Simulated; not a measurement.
**Cs2LiScF6 (Fm-3m): G0W0 against the exchange fraction of its start**

Aim: G0W0 for Cs2LiScF6 (Fm-3m) as the exact-exchange fraction of the start is raised.

Method: G0W0 on a series of starts, plane waves, PAW.

## (1) The starting structure

The structure is cubic, space group Fm-3m (No. 225). Conventional cell: a = 8.791 Å, b = 8.791 Å, c = 8.791 Å, α = 90.00°, β = 90.00°, γ = 90.00°. Cs has 12 F at 3.11 Å nearest. Nearest to Li lie 6 F at 2.33 Å. Nearest to Sc lie 6 F at 2.06 Å. Nearest to F lie 1 Sc at 2.06 Å and 1 Li at 2.33 Å and 4 Cs at 3.11 Å. Farther neighbours and most contacts between anions are not listed.

The cell and positions are those that the Materials Project relaxed with its own functionals (PBE, PBE+U or r2SCAN), kept fixed. Spin-orbit coupling is left out unless a step names it.

## (2) Start PBE

Now the one-shot GW correction: screening in the RPA, then the self-energy of the levels asked for. This step takes PAW set soft_1 files.

This step: G0W0 on PBE, plane waves, PAW; PAW set soft_1.

input.yaml

```yaml
crystal:
  lattice:
    - [0.0, 4.3957373378, 4.3957373378]
    - [4.3957373378, 0.0, 4.3957373378]
    - [4.3957373378, 4.3957373378, 0.0]
  atoms:
    - { symbol: Cs, position: [0.75, 0.75, 0.75] }
    - { symbol: Cs, position: [0.25, 0.25, 0.25] }
    - { symbol: Li, position: [0.5, 0.5, 0.5] }
    - { symbol: Sc, position: [0.0, 0.0, 0.0] }
    - { symbol: F, position: [0.76533224, 0.23466776, 0.23466776] }
    - { symbol: F, position: [0.23466776, 0.23466776, 0.76533224] }
    - { symbol: F, position: [0.23466776, 0.76533224, 0.76533224] }
    - { symbol: F, position: [0.23466776, 0.76533224, 0.23466776] }
    - { symbol: F, position: [0.76533224, 0.23466776, 0.76533224] }
    - { symbol: F, position: [0.76533224, 0.76533224, 0.23466776] }
kpoints:
  mp_grid: { grid: [2, 2, 2] }
hamiltonian:
  xc: pbe
  pseudopotentials: { kind: paw, paw: { folder: soft_1 } }
scf:
  occupations: { method: fixed }
gw:
  n_empty_bands: 708
  ecut_chi: 150.0
  qp_bands: [v3, c3]
  qp_kpoints: band_edges
  screening: { model: contour_deformation }
```

On the command line:

```
$ dft run input.yaml --threads 2 --pin off --max-ram 92160MiB --backend cuda --events-out ev --progress --plain --runs-dir out --devices 1 --max-vram 13GiB
```

Numbers of over 12 decimals in the logs are rounded to 6 here.

What it wrote:

```text
GPUs: using 1 of 1 available (devices: 1).
Engine: dft, x86_64-unknown-linux-gnu
Pseudopotentials: kind: paw
Pseudopotential: Cs, paw, valence charge 9, recommended cutoff 420 eV (normal), soft_1/Cs.paw
Pseudopotential: Li, paw, valence charge 3, recommended cutoff 420 eV (normal), soft_1/Li.paw
Pseudopotential: Sc, paw, valence charge 11, recommended cutoff 420 eV (normal), soft_1/Sc.paw
Pseudopotential: F, paw, valence charge 7, recommended cutoff 420 eV (normal), soft_1/F.paw
Functional definition: PBE
  parameter kappa = 0.804
  parameter beta = 0.066725
  exchange = pbe_x(kappa = kappa, mu = beta*pi^2/3)
  correlation = pbe_c(beta = beta)
device memory: the entry about to start is reckoned to put 2.3 GiB on a device that reports 53.5 GiB free (of which the cap on the GPU budget leaves the run 13.0 GiB)
GPU FFT provider: cuFFT
GPU libraries: cuBLAS 13.8.2, cuFFT 12.4.0, cuSOLVER 12.3.4
Crystal: 10 atoms, lattice volume = 169.873 Å³
Basis set: ecut = 420 eV, 3287 PW (Γ)
Bands: 47, of which v1, the nominal top of the filled ones, is band 37 counted from 1 (36 counted from 0)
Symmetry: 48 space group operations
Space group: Fm-3m (ITA 225), of the structure as read, at distance tolerance 5.5e-5 Å
k-points: 3 of 8
Non-local potential: Cs, projectors of the file, l = 0: 3, l = 1: 2, l = 2: 2, l = 3: 2
Non-local potential: Li, projectors of the file, l = 0: 3, l = 1: 2, l = 2: 1
Non-local potential: Sc, projectors of the file, l = 0: 3, l = 1: 2, l = 2: 3, l = 3: 1
Non-local potential: F, projectors of the file, l = 0: 2, l = 1: 2, l = 2: 1
PAW form: soft (Blöchl's): semilocal exchange-correlation on the pseudo side does not see the compensation charge
PAW one-centre angular grid: Cs, 194 points (default); XC on 64 Gauss nodes
PAW one-centre angular grid: Li, 110 points (default); XC on 96 Gauss nodes
PAW one-centre angular grid: Sc, 590 points (default); XC on 64 Gauss nodes
PAW one-centre angular grid: F, 110 points (default); XC on 64 Gauss nodes
Initial density: superposition of atomic densities (chi_scale 0.1, normalization cell, long waves kept (reshape's long-wave potential 0.00 eV rms))
Initial wavefunctions: pseudopotential atomic-orbital guess
GPU buffer pool allocated for 91125 grid points (all kernels)
GPU transforms: local potential and band sums: pruned to the plane-wave sphere, on 45×45×45
Functional: x = pbe(κ = 0.804, μ = 0.219515), c = pbe(β = 0.066725)
SCF iter   1: F=—  HF=-18555.632696 eV  |F-HF|=—  |Δ(HF+E_count)|=         —  Δρ=1.45e-1  dr2=3.54e1  ethr=3.10e-3  ⟨swp⟩=4.0  Hψ=490  notcnv=0  defer=18
preconditioner: auto → Resta (q_TF=auto, 2.375 Å⁻¹)  ε∞=4.3  [insulator: Δε(μ)=2.796 eV  Ē_g=12.595 eV  n_scr=50 (ndim 8)  ℏωp=22.8 eV  f_vac=0.001  ε∞_Penn≈4.3]
SCF iter   2: F=—  HF=-18550.128569 eV  |F-HF|=—  |Δ(HF+E_count)|=    5.50e0  Δρ=6.92e-2  dr2=5.71e0  ethr=3.10e-3  ⟨swp⟩=4.0  Hψ=380  notcnv=0  defer=18
SCF iter   3: F=—  HF=-18548.928357 eV  |F-HF|=—  |Δ(HF+E_count)|=    1.20e0  Δρ=1.98e-2  dr2=1.01e0  ethr=3.10e-3  ⟨swp⟩=3.0  Hψ=284  notcnv=0  defer=15
SCF iter   4: F=—  HF=-18548.751965 eV  |F-HF|=—  |Δ(HF+E_count)|=   1.76e-1  Δρ=8.50e-3  dr2=1.78e-1  ethr=1.37e-3  ⟨swp⟩=3.3  Hψ=337  notcnv=0  defer=20
SCF iter   5: F=—  HF=-18548.714882 eV  |F-HF|=—  |Δ(HF+E_count)|=   3.71e-2  Δρ=4.92e-3  dr2=5.53e-2  ethr=2.40e-4  ⟨swp⟩=2.7  Hψ=267  notcnv=0  defer=21
SCF iter   6: F=—  HF=-18548.704886 eV  |F-HF|=—  |Δ(HF+E_count)|=   1.00e-2  Δρ=6.30e-4  dr2=8.53e-4  ethr=7.48e-5  ⟨swp⟩=3.0  Hψ=259  notcnv=0  defer=22
SCF iter   7: F=—  HF=-18548.705036 eV  |F-HF|=—  |Δ(HF+E_count)|=   1.50e-4  Δρ=2.60e-4  dr2=1.76e-4  ethr=1.15e-6  ⟨swp⟩=2.0  Hψ=211  notcnv=0  defer=22
SCF iter   8: F=—  HF=-18548.705004 eV  |F-HF|=—  |Δ(HF+E_count)|=   3.26e-5  Δρ=5.07e-5  dr2=7.79e-6  ethr=2.37e-7  ⟨swp⟩=2.0  Hψ=244  notcnv=0  defer=20
SCF iter   9: F=—  HF=-18548.705003 eV  |F-HF|=—  |Δ(HF+E_count)|=   5.45e-7  Δρ=9.58e-6  dr2=1.21e-7  ethr=1.05e-8  ⟨swp⟩=2.0  Hψ=216  notcnv=0  defer=11
SCF iter  10: F=-18548.705003 eV  HF=-18548.705003 eV  |F-HF|=2.09e-9  |Δ(HF+E_count)|=   2.18e-8  Δρ=1.00e-6  dr2=1.56e-9  ethr=1.35e-10  ⟨swp⟩=9.0  Hψ=523  notcnv=0
SCF 1 converged in 10 iterations: F = -18548.705003 eV  dr2 = 1.56e-9
[...]
device memory: the entry about to start is reckoned to put 2.9 GiB on a device that reports 51.4 GiB free (of which the cap on the GPU budget leaves the run 13.0 GiB)
NSCF: frozen V_eff on 3 k-points
[...]
device memory: the entry about to start is reckoned to put 4.1 GiB on a device that reports 48.5 GiB free (of which the cap on the GPU budget leaves the run 13.0 GiB)
NSCF: frozen V_eff on 3 k-points
G₀W₀ screening: q 1/3
[... further progress lines ...]
device memory: the entry about to start is reckoned to put 1.0 GiB on a device that reports 51.0 GiB free (of which the cap on the GPU budget leaves the run 13.0 GiB)
NSCF: frozen V_eff on 1 k-points
device memory: the entry about to start is reckoned to put 1.0 GiB on a device that reports 51.0 GiB free (of which the cap on the GPU budget leaves the run 13.0 GiB)
NSCF: frozen V_eff on 1 k-points
SCF converged after 10 iterations
Free energy (F): -18548.705003 eV
Harris-Foulkes:  -18548.705003 eV  (|F-HF|=2.09e-9)
Internal energy: -18548.705003 eV  (E = F + TS)
E sigma→0 (E₀):  -18548.705003 eV
Fermi energy:    2.198681 eV
--- Per-component energies (eV) ---
  E_band       = -535.530335
  E_kinetic    = 1699.067750
  E_local      = -5546.741213  (includes V_loc(G=0)·N_el)
  E_nonlocal   = 686.259104
  E_hartree    = 2127.548125
  E_xc         = -921.625807
  E_vxc        = -992.089747  (∫ρ·V_xc dr)
  E_paw        = -12362.259901  (= ΣΔE_a)
  E_vpaw       = -637.128018  (= ΣTr[D̂ρ^β])
  E_aug_tail   = 0.004553  (compensation charges beyond the density's cutoff)
  E_ewald      = -4230.957613
  E_smearing   = -0.000000  (= −TS)
  E_closure    = 0.000000  (closes the sum)
  Σ components = -18548.705003   (vs F -18548.705003, Δ=0.00e0)
--- Band table (eV) ---
  k-point 0: bands = [... 33 lower, 2.1888, 2.1987, 2.1987, 2.1987, 8.8878, 8.8878, 8.8878, 9.8049, ... 6 higher]
  k-point 1: bands = [... 33 lower, 2.1142, 2.1142, 2.1152, 2.1152, 8.9411, 8.9411, 8.9627, 10.7415, ... 6 higher]
  k-point 2: bands = [... 33 lower, 1.9760, 2.0525, 2.0525, 2.1878, 8.9329, 9.0180, 9.0180, 10.2798, ... 6 higher]
--- G₀W₀: contour deformation, 6 samples at zero and on the imaginary axis and 0 off it, 8 q-points, 708 empty bands' worth ---
  eigenvalues of the whole cell's RPA ε∞ on this k-mesh (on a slab, of 1 + 4πα/V) = 2.3314, 2.3314, 2.3314; static W/v taken at q = 0 is 0.428924
  bands read: the sum over 745 bands ends inside a degenerate multiplet in 1 slot, whose members it reads at an even weight; the widest, k=0: bands 744 to 746 (counted from 1) at 2/3 each
  gw.qp_kpoints: band_edges: 3 of 3 stored k-points solved, in 1 pass; an edge of the gap read off the rows below is read off those points alone
    ik  band        ε_KS         Σx   Σc(E_QP)       V_xc       Z   E_QP_lin       E_QP  E_QP is
     0    35      2.1987   -31.4866     5.9156   -23.6249  0.7652     0.1984     0.2526  root
     0    36      2.1987   -31.4866     5.9156   -23.6249  0.7652     0.1984     0.2526  root
     0    37      2.1987   -31.4866     5.9156   -23.6249  0.7652     0.1984     0.2526  root
     0    38      8.8878   -11.3326    -5.8699   -19.7388  0.7933    11.5127    11.4241  root
     0    39      8.8878   -11.3326    -5.8699   -19.7388  0.7933    11.5127    11.4241  root
     0    40      8.8878   -11.3326    -5.8699   -19.7388  0.7933    11.5127    11.4241  root
     1    35      2.1142   -30.8211     5.6626   -23.2031  0.7693     0.1049     0.1588  root
     1    36      2.1152   -30.6650     5.4495   -23.2677  0.7740     0.1165     0.1675  root
     1    37      2.1152   -30.6650     5.4495   -23.2677  0.7740     0.1165     0.1675  root
     1    38      8.9411   -11.5292    -5.8699   -19.9477  0.7920    11.5802    11.4898  root
     1    39      8.9411   -11.5292    -5.8699   -19.9477  0.7920    11.5802    11.4898  root
     1    40      8.9627   -11.5807    -5.9420   -20.0951  0.7906    11.6288    11.5352  root
     2    35      2.0525   -30.3477     5.4100   -22.9707  0.7738     0.0322     0.0855  root
     2    36      2.0525   -30.3477     5.4100   -22.9707  0.7738     0.0322     0.0855  root
     2    37      2.1878   -31.4358     5.9047   -23.5856  0.7654     0.1881     0.2422  root
     2    38      8.9329   -11.3714    -5.9856   -19.9286  0.7912    11.5981    11.5045  root
     2    39      9.0180   -11.9416    -5.9213   -20.4532  0.7886    11.7041    11.6083  root
     2    40      9.0180   -11.9416    -5.9213   -20.4532  0.7886    11.7041    11.6083  root
```

It took 17 s on 1 × NVIDIA H100 80GB HBM3 (shared by 6 runs) with 2 threads of AMD EPYC 7R13 (Zen 3), shared host; peak memory 1.4 GiB; 8.5 s of CPU time.

Reading the cycles: dr2 is the Hartree energy of the density residual (eV), the measure of convergence; HF is the Harris–Foulkes estimate of the energy, which meets the free energy F at convergence.

This step gave:

- bands summed: 745
- RPA ε∞ on this mesh (eigenvalues): 2.331, 2.331, 2.331
- plane waves in the screening matrix: 725
- q-points in the mesh: 8
- G0W0 gap on the mesh: 11.17 eV
- k of the valence top: 0, 0, 0
- k of the conduction bottom: 0, 0, 0
- starting gap on the mesh: 6.689 eV
- Z at the valence top: 0.7652
- Z at the conduction bottom: 0.7933
- least direct G0W0 gap on the computed points: 11.17 eV

The gap on the mesh goes from 6.69 eV to 11.17 eV, a correction of +4.48 eV. Between the two edge states, bare exchange in place of the xc potential would open the gap by 16.27 eV, and correlation takes back 11.79 eV.

## (3) Start PBE with 5 % screened exact exchange

The share of exact exchange in the start is moved, to follow start and result together. These starts are built on PBE, whatever the semilocal base run was.

This step: G0W0 on PBE with a share 0.05 of screened exact exchange (omega 0.2078 1/A), plane waves, PAW; PAW set soft_1.

Edit input.yaml of step 2 so:

```diff
@@ -19,3 +19,6 @@
 hamiltonian:
-  xc: pbe
+  xc:
+    exchange: pbe
+    correlation: pbe
+    exx: { coeff: 0.05, omega: 0.2078 }
   pseudopotentials: { kind: paw, paw: { folder: soft_1 } }
```

What it wrote:

```text
GPUs: using 1 of 1 available (devices: 1).
[...]
davidson cushion auto → on  (no smearing: the cushion is to keep the highest requested band from converging to the state above it; pin scf.eigensolver.cushion to override)
[...]
GPU FFT provider: cuFFT
GPU libraries: cuBLAS 13.8.2, cuFFT 12.4.0, cuSOLVER 12.3.4
Crystal: 10 atoms, lattice volume = 169.873 Å³
Basis set: ecut = 420 eV, 3287 PW (Γ)
Bands: 47, of which v1, the nominal top of the filled ones, is band 37 counted from 1 (36 counted from 0)
Symmetry: 48 space group operations
[...]
k-points: 3 of 8
[...]
GPU buffer pool allocated for 91125 grid points (all kernels)
[...]
SCF iter   1: F=—  HF=-18555.463591 eV  |F-HF|=—  |Δ(HF+E_count)|=         —  Δρ=1.44e-1  dr2=3.48e1  ethr=1.00e-1  ⟨swp⟩=8.0  Hψ=456  notcnv=0
[...]
0    35      1.8846   -30.7991     5.2809   -23.7427  0.7830     0.0716     0.1091  root
     0    36      1.8846   -30.7991     5.2809   -23.7427  0.7830     0.0716     0.1091  root
     0    37      1.8846   -30.7991     5.2809   -23.7427  0.7830     0.0716     0.1091  root
     0    38      9.0409   -11.1935    -5.6933   -19.3292  0.8029    11.5566    11.4832  root
     0    39      9.0409   -11.1935    -5.6933   -19.3292  0.8029    11.5566    11.4832  root
     0    40      9.0409   -11.1935    -5.6933   -19.3292  0.8029    11.5566    11.4832  root
     1    35      1.8027   -30.8116     5.4663   -23.5511  0.7785    -0.0317     0.0086  root
     1    36      1.8110   -30.6323     5.2529   -23.5898  0.7832    -0.0169     0.0213  root
[...]
2    37      1.8692   -31.4456     5.7189   -23.9460  0.7744     0.0481     0.0886  root
     2    38      9.0894   -11.2492    -5.8048   -19.5314  0.8007    11.6446    11.5669  root
     2    39      9.1746   -11.8056    -5.7448   -20.0495  0.7983    11.7533    11.6737  root
     2    40      9.1746   -11.8056    -5.7448   -20.0495  0.7983    11.7533    11.6737  root
[key lines of the parts left out:]
Free energy (F): -18550.529278 eV
Fermi energy:    1.884574 eV
```

Elapsed: 34 s, on 1 × NVIDIA H100 80GB HBM3 (shared by 6 runs) with 2 threads; peak memory 1.6 GiB; 41 s of CPU time.

Numbers from this step:

```
bands summed                                 : 745
RPA ε∞ on this mesh (eigenvalues)            : 2.270, 2.270, 2.270
plane waves in the screening matrix          : 725
q-points in the mesh                         : 8
G0W0 gap on the mesh                         : 11.37 eV
k of the valence top                         : 0, 0, 0
k of the conduction bottom                   : 0, 0, 0
starting gap on the mesh                     : 7.156 eV
Z at the valence top                         : 0.7830
Z at the conduction bottom                   : 0.8029
least direct G0W0 gap on the computed points : 11.37 eV
```

Against the run with 2×2×2 mesh, 708 empty bands, screening to 150 eV, PAW set soft_1 files on PBE, the gap moves by +0.20 eV, while the start moved by +0.47 eV.

## (4) Start PBE with 10 % screened exact exchange

This step: G0W0 on PBE with a share 0.1 of screened exact exchange (omega 0.2078 1/A), plane waves, PAW; PAW set soft_1.

Edit input.yaml of step 3 so:

```diff
@@ -22,3 +22,3 @@
     correlation: pbe
-    exx: { coeff: 0.05, omega: 0.2078 }
+    exx: { coeff: 0.1, omega: 0.2078 }
   pseudopotentials: { kind: paw, paw: { folder: soft_1 } }
```

What it wrote:

```text
GPUs: using 1 of 1 available (devices: 1).
[...]
GPU FFT provider: cuFFT
GPU libraries: cuBLAS 13.8.2, cuFFT 12.4.0, cuSOLVER 12.3.4
Crystal: 10 atoms, lattice volume = 169.873 Å³
Basis set: ecut = 420 eV, 3287 PW (Γ)
Bands: 47, of which v1, the nominal top of the filled ones, is band 37 counted from 1 (36 counted from 0)
Symmetry: 48 space group operations
[...]
k-points: 3 of 8
[...]
1    35      1.4887   -30.7962     5.2781   -23.8974  0.7873    -0.1613    -0.1320  root
     1    36      1.5044   -30.5939     5.0645   -23.9092  0.7919    -0.1436    -0.1157  root
[...]
2    37      1.5473   -31.4554     5.5429   -24.3098  0.7829    -0.0846    -0.0552  root
     2    38      9.2515   -11.1289    -5.6304   -19.1332  0.8098    11.6894    11.6254  root
     2    39      9.3367   -11.6729    -5.5738   -19.6448  0.8075    11.8005    11.7347  root
     2    40      9.3367   -11.6729    -5.5738   -19.6448  0.8075    11.8005    11.7347  root
[key lines of the parts left out:]
Free energy (F): -18552.379359 eV
Fermi energy:    1.577871 eV
```

The job ended after 37 s (1 × NVIDIA H100 80GB HBM3 (shared by 6 runs) with 2 threads; peak memory 1.5 GiB).

This step gave:

| Quantity | Value |
| --- | --- |
| bands summed | 745 |
| RPA ε∞ on this mesh (eigenvalues) | 2.213, 2.213, 2.213 |
| plane waves in the screening matrix | 725 |
| G0W0 gap on the mesh | 11.57 eV |
| k of the valence top | 0, 0, 0 |
| k of the conduction bottom | 0, 0, 0 |
| starting gap on the mesh | 7.621 eV |
| least direct G0W0 gap on the computed points | 11.57 eV |

Against the run with 2×2×2 mesh, 708 empty bands, screening to 150 eV, PAW set soft_1 files on PBE with 5 % screened exact exchange, the gap moves by +0.19 eV, while the start moved by +0.47 eV.

## (5) Start PBE with 35 % screened exact exchange

This step: G0W0 on PBE with a share 0.35 of screened exact exchange (omega 0.2078 1/A), plane waves, PAW; PAW set soft_1.

Edit input.yaml of step 4 so:

```diff
@@ -22,3 +22,3 @@
     correlation: pbe
-    exx: { coeff: 0.1, omega: 0.2078 }
+    exx: { coeff: 0.35, omega: 0.2078 }
   pseudopotentials: { kind: paw, paw: { folder: soft_1 } }
```

What it wrote:

```text
exact exchange: scf.exx.singularity resolves to wigner_seitz, which cuts the screened interaction at the faces of the exchange supercell's Wigner-Seitz cell, so that each pair interacts once, at the shortest of its separations (the periodic images that this leaves out come, for a point-like exchange hole, to about 0.001 eV on a filled level). The cut falls within the interaction's reach, and what an exchange supercel [...]
GPUs: using 1 of 1 available (devices: 1).
[...]
1    35     -0.1112   -30.5936     4.4224   -25.5584  0.8251    -0.7265    -0.7239  root
     1    36     -0.0551   -30.2970     4.2194   -25.4368  0.8292    -0.6987    -0.6960  root
[...]
2    37     -0.1084   -31.5026     4.7845   -26.1732  0.8189    -0.6555    -0.6534  root
     2    38     10.1382   -10.5511    -4.8570   -17.1421  0.8486    11.8928    11.8722  root
     2    39     10.2223   -11.0475    -4.8083   -17.6226  0.8469    12.0105    11.9891  root
     2    40     10.2223   -11.0475    -4.8083   -17.6226  0.8469    12.0105    11.9891  root
[key lines of the parts left out:]
Free energy (F): -18561.988475 eV
Fermi energy:    0.015531 eV
```

Run time: 37 s. Hardware: 1 × NVIDIA H100 80GB HBM3 (shared by 6 runs) with 2 threads; peak memory 1.6 GiB; 44 s of CPU time.

Numbers from this step:

```
bands summed                                 : 745
RPA ε∞ on this mesh (eigenvalues)            : 1.991, 1.991, 1.991
plane waves in the screening matrix          : 725
G0W0 gap on the mesh                         : 12.37 eV
k of the valence top                         : 0, 0, 0
k of the conduction bottom                   : 0, 0, 0
starting gap on the mesh                     : 10.05 eV
least direct G0W0 gap on the computed points : 12.37 eV
```

Against the run with 2×2×2 mesh, 708 empty bands, screening to 150 eV, PAW set soft_1 files on PBE with 10 % screened exact exchange, the gap moves by +0.81 eV, while the start moved by +2.43 eV.

[end of part 1 of 2]

[Paths, hosts, dates, memory and timing lines, banners, echoed tables and standing remarks are left out of the program output.]

[Logs are printed without paths, hosts, clocks, repeated set-up lines and the standing remarks that a program may print on its own settings, such as how far it seeks lower states.]

[Runs of the session that timed out or met a known fault of the program may be left out.]

[Cells called generated may have been cut or substituted from an entry of the Crystallography Open Database or the Materials Project.]

[Hosts, paths, dates, database ids (printed as entryN), source tags and the programs' standing remarks are cut or masked in the printed files.]
